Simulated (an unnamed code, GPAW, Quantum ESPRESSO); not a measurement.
# Monolayer H-WS2: surface electronic structure, part 6 of 7

Aim: the bands that angle-resolved photoemission would see on monolayer H-WS2, and the vacuum level.

From the literature, measured:
- Spin–orbit splitting, valence band splitting at K: 0.42 eV (k-resolved PEEM (microARPES), EDC fits; transferred single layer on hBN flake, annealed in UHV). “Imaging microscopic electronic contrasts at the interface of single-layer WS2 with oxide and boron nitride substrates”, 2019, arxiv:1903.10400.
- Band energy, valence band maximum at K above the local valence band maximum at Gamma: 0.2 eV (k-resolved PEEM (microARPES), EDC fits; transferred single layer; same offset found on SiO2, TiO2 and hBN; one value quoted for all three substrates (hBN, SiO2, TiO2); bands strongly broadened on the oxides). “Imaging microscopic electronic contrasts at the interface of single-layer WS2 with oxide and boron nitride substrates”, 2019, arxiv:1903.10400.
- Spin–orbit splitting, valence band maximum at K, twist angle 43 deg: 430 meV (nano-ARPES; CVD monolayer flake 2 transferred onto epitaxial graphene; 70 K; Transferred flake on graphene, tensile strain inferred from DFT comparison; splitting varies with twist angle). “Strain and Spin-Orbit Coupling Engineering in Twisted WS2/Graphene Heterobilayer”, 2021, pmc:8625993.

unnamed code, Quantum ESPRESSO 7.5 and GPAW 26.7.0; DFT, PBEsol, plane-wave PAW, default files, scalar-relativistic (the session's first sound run).

So far, gap on the k-mesh (eV): step 2 (bands by layer, PBEsol) 1.99; step 3 (with spin–orbit coupling, PBEsol spin-orbit) 1.64; step 4 (the same cell in Quantum ESPRESSO) 1.99.

## (8) GPAW, plane waves

This step: DFT, PBEsol, PAW datasets of GPAW, plane waves, scalar-relativistic (GPAW 26.7.0).

GPAW, with its own PAW datasets and plane waves, is a further check on the main run's cell.

Contents of run.py:

```python
import json
import numpy as np
from ase import Atoms
from ase.parallel import paropen
from gpaw import GPAW, PW, FermiDirac, Mixer, MixerDif, setup_paths

setup_paths.insert(0, '.')
atoms = Atoms(['S', 'W', 'S'],
              cell=[[3.124153, 0.0, 0.0], [-1.562077, 2.705596, -0.0], [0.0, -0.0, 18.130357]],
              scaled_positions=[[-0.0, -0.0, 0.586399], [0.666667, 0.333333, 0.499633], [-0.0, -0.0, 0.412931]],
              pbc=(True, True, True))
params = dict(mode=PW(420),
              xc='PBEsol',
              kpts={'size': (12, 12, 1), 'gamma': True},
              occupations=FermiDirac(0.02),
              nbands=-8,
              maxiter=200,
              txt='gs.txt',
              mixer=Mixer(0.05, 8, 80))
atoms.calc = calc = GPAW(**params)
atoms.get_potential_energy()
ef = calc.get_fermi_level()
nk, ns = len(calc.get_ibz_k_points()), calc.get_number_of_spins()
out = dict(free=atoms.get_potential_energy(force_consistent=True), ef=ef, nel=calc.get_number_of_electrons(), cell=atoms.cell[:], frac=atoms.get_scaled_positions(wrap=False),
           eig=[[calc.get_eigenvalues(k, s) for k in range(nk)] for s in range(ns)], forces=atoms.get_forces(apply_constraint=False))
out['v'] = calc.get_electrostatic_potential().mean(axis=(0, 1))
out['site_potential'] = calc.get_atomic_electrostatic_potentials()
dos = calc.dos(shift_fermi_level=False)
e = ef + np.arange(-30, 12, 0.05)
out['e'], out['dos'] = e - ef, dos.raw_dos(e, width=0.12)
kpts = [[0.333333, 0.333333, 0.0], [0.316667, 0.316667, 0.0], [0.3, 0.3, 0.0], [0.283333, 0.283333, 0.0], ..., [0.35, 0.3, 0.0]]  # list cut here
bands = calc.fixed_density(kpts=kpts, symmetry='off', txt='bands.txt', convergence={'bands': -2})
out['band_e'] = [[bands.get_eigenvalues(k, s) for k in range(len(kpts))] for s in range(ns)]
bands.write('bands.gpw', mode='all')
with paropen('out.json', 'w') as f:
    json.dump(out, f, default=lambda a: a.tolist())
```

On the command line:

```
gpaw-setup -f PBEsol S > setup.log
gpaw-setup -f PBEsol W > setup.log
OMP_NUM_THREADS=1 mpirun -n 8 gpaw python run.py > run.log
```

Numbers of over 12 decimals in the logs are rounded to 6 here.

The log of the run:

```text
__  _  _
 | _ |_)|_||  |
 |__||  | ||/\| - 26.7.0

units:  Angstrom and eV
cores:  8
OpenMP: True

Versions:

Paths:

Git-hashes:

OMP_NUM_THREADS: 1

Environment variables:
  GPAW_CPUPY:          False
  GPAW_DEBUG:          False
  GPAW_MPI_BACKEND:    cgpaw
  GPAW_MPI_OPTIONS:    None
  GPAW_NO_C_EXTENSION: False
  GPAW_NO_GPU_MPI:     False
  GPAW_TRACE:          False
  GPAW_USE_GPUS:       False

Input parameters:
  mode=PW(ecut=420.0),
  kpts=MonkhorstPack(size=(12, 12, 1), gamma=True),
  maxiter=200,
  mixer=Pulay(name='pulay', nmaxold=8, beta=0.05, weight=80, sigma=0.015, g_ss=None),
  nbands=-8,
  occupations=Occupations(name='fermi-dirac', width=0.02, fixmagmom=False),
  xc=XC(name='PBEsol')

Diagonalizing LCAO Hamiltonian
Converting LCAO to pw mode

       S

            W

       S

Atoms  # Å, Bohr magnetons
|   | symbol |        x |        y |         z |    initial magnetic moments |
|---|--------|----------|----------|-----------|-----------------------------|
| 0 |      S | 0.000000 | 0.000000 | 10.631623 | ( 0.0000,  0.0000,  0.0000) |
| 1 |      W | 1.562078 | 0.901864 |  9.058525 | ( 0.0000,  0.0000,  0.0000) |
| 2 |      S | 0.000000 | 0.000000 |  7.486586 | ( 0.0000,  0.0000,  0.0000) |

Unit cell  # Å
| periodic |         x |         y |         z |   lengths |     angles |
|----------|-----------|-----------|-----------|-----------|------------|
|      yes |  3.124153 |  0.000000 |  0.000000 |  3.124153 |  90.000000 |
|      yes | -1.562077 |  2.705596 | -0.000000 |  3.124153 |  90.000000 |
|      yes |  0.000000 | -0.000000 | 18.130357 | 18.130357 | 120.000007 |

Number of symmetries: 1
Symmetry operations  # r_c * U_cc + t_c -> r_c
|   | kind |            matrix            |
|---|------|------------------------------|
| 0 |  E   |  1, 0, 0,  0, 1, 0,  0, 0, 1 |

BZ-sampling:
  Number of BZ points: 144
  Number of IBZ points: 74

  Monkhorst-Pack size: [12, 12, 1]
  Monkhorst-Pack shift: [0.041667, 0.041667, 0.0]

K-points  # in reciprocal-cell coordinates
|     |                                coordinates |     weight |
|-----|--------------------------------------------|------------|
|   0 | ( -0.00000000,  -0.00000000,   0.00000000) | 0.00694444 |
|   1 | ( -0.00000000,   0.08333333,   0.00000000) | 0.01388889 |
|   2 | ( -0.00000000,   0.16666667,   0.00000000) | 0.01388889 |
|   3 | ( -0.00000000,   0.25000000,   0.00000000) | 0.01388889 |
|   4 | ( -0.00000000,   0.33333333,   0.00000000) | 0.01388889 |
|   5 | ( -0.00000000,   0.41666667,   0.00000000) | 0.01388889 |
|   6 | ( -0.00000000,   0.50000000,   0.00000000) | 0.00694444 |
|   7 | (  0.08333333,  -0.41666667,   0.00000000) | 0.01388889 |
|   8 | (  0.08333333,  -0.33333333,   0.00000000) | 0.01388889 |
|   9 | (  0.08333333,  -0.25000000,   0.00000000) | 0.01388889 |
| ... |                                            |            |
|  73 | (  0.50000000,   0.50000000,   0.00000000) | 0.00694444 |

Plane wave coefficients: 3010
Cutoff: 420.0 eV

Spin-components: 1 (collinear spins)
Bands:           21
Projectors:      16
Spin-degeneracy: 2
Datatype:        complex128

  Storage: CPU
  Wave functions: 74_318_496 bytes (9_289_812 per core)
  Projectors: 81_396_448 bytes (10_174_556 per core)

Parallelization:
  kpt:    8
  domain: 1
  band:   1

Density:
  Valence electrons: 26.0
  Components: 1
  Grid points: [15 15 90]
  Charge: 0.0  # |e|

Potential:
  Grid points: [15 15 90]

species:
  S:
    name:    Sulfur
    Z:       16.0
    valence: 6
    core:    10
    charge:  0.0  # [|e|]
    compensation charges:
      type: gauss
      rc: 0.24  # [Å]
      lmax: 2
    cutoffs:
      filter: 1.77  # [Å]
      core: 1.66  # [Å]
    projectors
    | kind |    occ | energy [eV] | rcut [Å] |
    |------|--------|-------------|----------|
    |   3s |  2.000 |     -17.192 |    0.974 |
    |   3p |  4.000 |      -6.978 |    0.979 |
    |    s |        |      10.020 |    0.974 |
    |    p |        |      20.234 |    0.979 |
    |    d |        |       0.000 |    0.900 |

    Using partial waves for S as LCAO basis

  W:
    name:    Tungsten
    Z:       74.0
    valence: 14
    core:    60
    charge:  0.0  # [|e|]
    compensation charges:
      type: gauss
      rc: 0.40  # [Å]
      lmax: 2
    cutoffs:
      filter: 2.36  # [Å]
      core: 3.02  # [Å]
    projectors
    | kind |    occ | energy [eV] | rcut [Å] |
    |------|--------|-------------|----------|
    |   5s |  2.000 |     -78.864 |    1.344 |
    |   6s |  2.000 |      -5.730 |    1.344 |
    |   5p |  6.000 |     -43.252 |    1.355 |
    |   6p |  0.000 |      -1.338 |    1.355 |
    |   5d |  4.000 |      -4.526 |    1.228 |
    |    d |        |      22.686 |    1.228 |

    Using partial waves for W as LCAO basis

Reference energy: -460323.169833  # eV

eigensolver:
  PPCG
  Converge bands: occupied
  niter=2

density mixing:
  Pulay-Mixer
  Linear mixing parameters: 0.05
  Old densities: 8
  Fourier metric: weight=80, sigma=0.015

occupation numbers:
  Fermi-Dirac:
    width: 0.0200  # eV

poisson solver:
  ecut: 3360.0  # eV

xc functional:
  name: PBEsol with 2 nearest neighbor stencil

convergence criteria:
- Maximum [total energy] change in last 3 cyles: 0.0005 eV / valence electron
- Maximum integral of absolute [dens]ity change: 0.0001 electrons / valence electron
- Maximum integral of absolute [eigenst]ate change: 4e-08 eV^2 / valence electron
maximum number of iterations: 200

SCF iterations
|iter     |      energy | eigst |  dens |
|---------|-------------|-------|-------|
|iter:   1|  -24.144818 | +0.21 |       |
|iter:   2|  -24.117129 | -1.36 | -1.19 |
|iter:   3|  -23.814403 | -1.47 | -1.23 |
|iter:   4|  -23.811905 | -2.95 | -1.59 |
|iter:   5|  -23.813375c| -2.72 | -1.62 |
|iter:   6|  -23.808450c| -2.75 | -1.88 |
|iter:   7|  -23.807624c| -3.55 | -2.19 |
|iter:   8|  -23.807751c| -4.33 | -2.74 |
|iter:   9|  -23.807704c| -4.56 | -2.94 |
|iter:  10|  -23.807705c| -5.38 | -3.60 |
|iter:  11|  -23.807705c| -5.94 | -3.82 |
|iter:  12|  -23.807706c| -6.26 | -3.87 |
|iter:  13|  -23.807706c| -6.96 | -4.58c|
|iter:  14|  -23.807706c| -7.28 | -4.58c|
|iter:  15|  -23.807706c| -7.59c| -5.05c|

Converged in 15 steps
Energy contributions relative to reference atoms: (reference = -460323.169833)

Energy contributions:
  Kinetic:          18.769654
  Coulomb:         -20.103219
  Zero:              0.033106
  External:          0.000000
  Xc:              -22.507247
  Entropy:          -0.000000
  Spinorbit:         0.000000
  ----------------------------
  Free energy:     -23.807706
  Extrapolated:    -23.807706

dipole moment: (-6.707498, -19.262553, 0.000072)  # |e|*Ang

Fermi level: -0.077
Eigenvalues  # (at kpt = [-0.000, -0.000, 0.000])
| band index |      eig [eV] | occ [0-2] |
|------------|---------------|-----------|
|          0 |       -74.607 |     2.000 |
|        ... |               |           |
|          5 |       -14.198 |     2.000 |
|          6 |        -7.493 |     2.000 |
|          7 |        -3.744 |     2.000 |
|          8 |        -3.744 |     2.000 |
|          9 |        -3.190 |     2.000 |
|         10 |        -2.436 |     2.000 |
|         11 |        -2.436 |     2.000 |
|         12 |        -1.138 |     2.000 |
|         13 |         2.116 |     0.000 |
|         14 |         2.116 |     0.000 |
|         15 |         2.279 |     0.000 |
|         16 |         2.279 |     0.000 |
|         17 |         4.218 |     0.000 |
|         18 |         4.577 |     0.000 |
|         19 |         4.774 |     0.000 |
|         20 |         5.584 |     0.000 |

Gap: 1.991 eV
Transition (v -> c):
  (s=0, k=52, n=12, [0.33, 0.33, 0.00]) -> (s=0, k=26, n=13, [0.17, 0.17, 0.00])
Direct/indirect transitions are different
Direct gap: 2.032 eV
Transition at: (s=0, k=52, n=12, [0.33, 0.33, 0.00])

Forces  # eV/Ang
|        x |        y |        z |
|----------|----------|----------|
|  0.00001 | -0.00001 |  0.04272 |  # S    0
| -0.00003 |  0.00002 |  0.01996 |  # W    1
|  0.00001 | -0.00001 | -0.06291 |  # S    2

```

This step gave:

* free energy: -23.81 eV
* Fermi energy: -0.07735 eV
* gap on the k-mesh: 1.991 eV
* ionisation potential, upper face: 5.719 eV
* upper vacuum level less the lowest empty level (Kohn–Sham affinity): 3.727 eV
* ionisation potential, lower face: 5.719 eV

A(k,E), total over k along the path and E. Zero: valence-band maximum.

Values in eV⁻¹, 12 rows by 16 columns, each cell a mean:
```
0.85 0.35 0.31 0.76 0.72 0.24 0.30 0.25 0.35 0.87 1.01 1.28 1.42 1.77 0.82 0.87
1.03 1.62 1.69 1.18 0.90 2.07 2.93 2.58 1.64 1.12 1.05 1.44 1.78 1.55 1.39 1.01
0.85 0.95 0.96 1.37 2.12 1.61 0.80 1.14 1.85 1.74 1.61 0.80 0.31 0.44 0.87 0.84
0.26 0.11 0.19 0.38 0.22 0.14 0.12 0.13 0.16 0.18 0.12 0.08 0.07 0.07 0.10 0.26
0.43 0.12 0.09 0.10 0.13 0.20 0.25 0.23 0.16 0.10 0.08 0.08 0.08 0.09 0.15 0.45
0.58 0.87 0.83 0.84 1.02 0.98 0.92 0.94 0.97 0.71 0.26 0.40 0.79 0.89 0.85 0.56
0.15 0.44 1.03 1.21 1.06 1.54 1.86 1.78 1.35 1.69 2.15 1.71 1.26 0.76 0.23 0.15
0.96 0.73 0.77 0.96 1.64 2.00 2.34 2.12 1.75 1.40 0.95 0.92 0.92 1.28 1.22 0.96
1.56 1.80 1.27 1.31 1.42 1.14 0.54 0.82 1.41 0.76 0.68 0.94 0.95 0.97 1.53 1.59
1.26 1.06 1.51 1.48 0.70 0.12 0.08 0.09 0.34 1.27 1.65 1.13 0.99 0.99 1.00 1.22
1.34 1.47 1.22 0.97 0.61 0.13 0.08 0.09 0.30 0.86 0.76 0.86 0.96 0.97 1.05 1.31
0.65 0.46 0.24 0.12 0.40 0.83 0.83 0.84 0.68 0.20 0.45 0.87 0.85 0.91 0.89 0.68
```
Columns: k along the path (Å⁻¹) from 0 to 3.17; rows upwards: E (eV) from -6.85 to 4.83.

Peaks of A(k,E) at the labelled points: for each region the eleven nearest the zero at most, each over 6 % of that point's highest, and the highest may be left out; weight and spread sum the levels within three half widths or 0.3 eV, so near peaks share levels. Peaks of the spectral function, the first 40 of 73 rows:

```tsv
point	weight on	E (eV)	A (1/eV)	weight near the peak	rms spread of levels (eV)
K	total	-5.99	2.366	1	0
K	total	-5.51	2.409	1	0
K	total	-4.65	2.337	1	0
K	total	-3.91	2.41	1	0
K	total	-3.37	2.372	1	0
K	total	-2.45	2.232	1	0
K	total	0.01	2.154	1	0
K	total	2.03	2.188	1	0
K	total	3.25	2.222	1	0
K	total	4.19	2.211	1	0
K	top	-5.99	0.622	0.257	0
K	top	-5.51	0.751	0.317	0
K	top	-4.65	0.679	0.289	0
K	top	-3.91	0.7	0.283	0
K	top	-3.37	0.931	0.406	0
K	top	-2.45	0.715	0.32	0
K	top	-0.01	0.296	0.135	0
K	top	2.03	0.124	0.051	0
K	top	3.25	0.679	0.313	0
K	top	4.19	0.406	0.18	0
K	middle	-5.99	0.29	0.128	0
K	middle	-5.53	0.149	0.05	0
K	middle	-4.65	0.378	0.162	0
K	middle	-3.91	0.641	0.291	0
K	middle	-2.45	0.28	0.124	0
K	middle	0.01	1.252	0.587	0
K	middle	2.03	1.315	0.611	0
K	middle	3.25	0.473	0.2	0
K	middle	4.19	0.995	0.459	0
Γ	total	-6.57	2.137	1	0
Γ	total	-2.81	4.457	2	0
Γ	total	-2.27	2.595	1	0
Γ	total	-1.51	4.42	2	0
Γ	total	-0.21	2.225	1	0
Γ	total	3.13	6.574	4	0.082
Γ	top	-6.57	0.504	0.236	0
Γ	top	-2.81	0.624	0.264	0
Γ	top	-2.27	0.756	0.319	0
Γ	top	-1.51	0.996	0.449	0
Γ	top	-0.21	0.55	0.248	0
```

From the valence-band maximum. The planar mean, electrostatic potential by z:

z (Å), planar mean, electrostatic potential (eV) and a bar from the least value:
```
      0.0        5.7 ##############################
      0.5        5.7 ##############################
      1.0        5.7 ##############################
      1.5        5.7 ##############################
      2.0        5.7 ##############################
      2.5        5.7 ##############################
      3.0        5.7 ##############################
      3.5        5.7 ##############################
      4.0        5.7 ##############################
      4.5        5.7 ##############################
      5.0        5.7 ##############################
      5.5        5.6 ##############################
      6.0        5.2 ##############################
      6.5        3.3 ############################
      7.0       -5.0 ###################
      7.5      -19.3 #####
      8.0       -7.8 ################
      8.5      -11.2 #############
      9.0      -23.9 
      9.5      -14.6 #########
     10.0       -6.6 ##################
     10.5      -17.9 ######
     11.0       -8.9 ###############
     11.5        2.3 ###########################
     12.0        5.0 #############################
     12.5        5.6 ##############################
     13.0        5.7 ##############################
     13.5        5.7 ##############################
     14.0        5.7 ##############################
     14.5        5.7 ##############################
     15.0        5.7 ##############################
     15.5        5.7 ##############################
     16.0        5.7 ##############################
     16.5        5.7 ##############################
     17.0        5.7 ##############################
     17.5        5.7 ##############################
     18.0        5.7 ##############################
```

The DOS has structure finer than the step of the table below, so its rows give means over 0.5 eV, whole bins alone (the curve runs from -16.2 to 5.4 eV). Peaks (eV: height): -12.40: 4.31, -5.80: 3.28, -4.40: 5.05, -3.60: 4.44, -2.00: 4.46, 2.90: 5.19, 3.40: 4.08.

DOS against E, zero at the valence-band maximum; means over each step:

```tsv
E (eV)	DOS (states/eV/cell)
-15.5	5.0e-5
-15.0	0.170
-14.5	0.419
-14.0	0.492
-13.5	0.744
-13.0	2.18
-12.5	3.68
-12.0	0.321
-11.5	0
-11.0	0
-10.5	0
-10.0	0
-9.5	0
-9.0	0
-8.5	0
-8.0	0
-7.5	0
-7.0	0.0340
-6.5	0.963
-6.0	2.26
-5.5	2.19
-5.0	0.909
-4.5	3.46
-4.0	1.30
-3.5	3.38
-3.0	1.62
-2.5	1.94
-2.0	3.59
-1.5	2.09
-1.0	2.20
-0.5	1.73
0.0	0.338
0.5	4.0e-4
1.0	0
1.5	0.00185
2.0	1.05
2.5	2.61
3.0	3.87
3.5	3.19
4.0	1.88
4.5	1.41
5.0	1.55
```

Levels are drawn here with a half width of 0.15 eV, so heights of A(k,E) don't compare between steps with other widths.

(Continued in part 7 of 7.)

[Logs are printed without paths, hosts, clocks, repeated set-up lines and the standing remarks that a program may print on its own settings, such as how far it seeks lower states.]

[Hosts, paths, dates, database ids (printed as entryN), source tags and the programs' standing remarks are cut or masked in the printed files.]

[Maps of the electrostatic potential energy from the unnamed code leave out the sawtooth potential of an applied field or a dipole correction, so their vacuum need not be flat; work functions include it.]
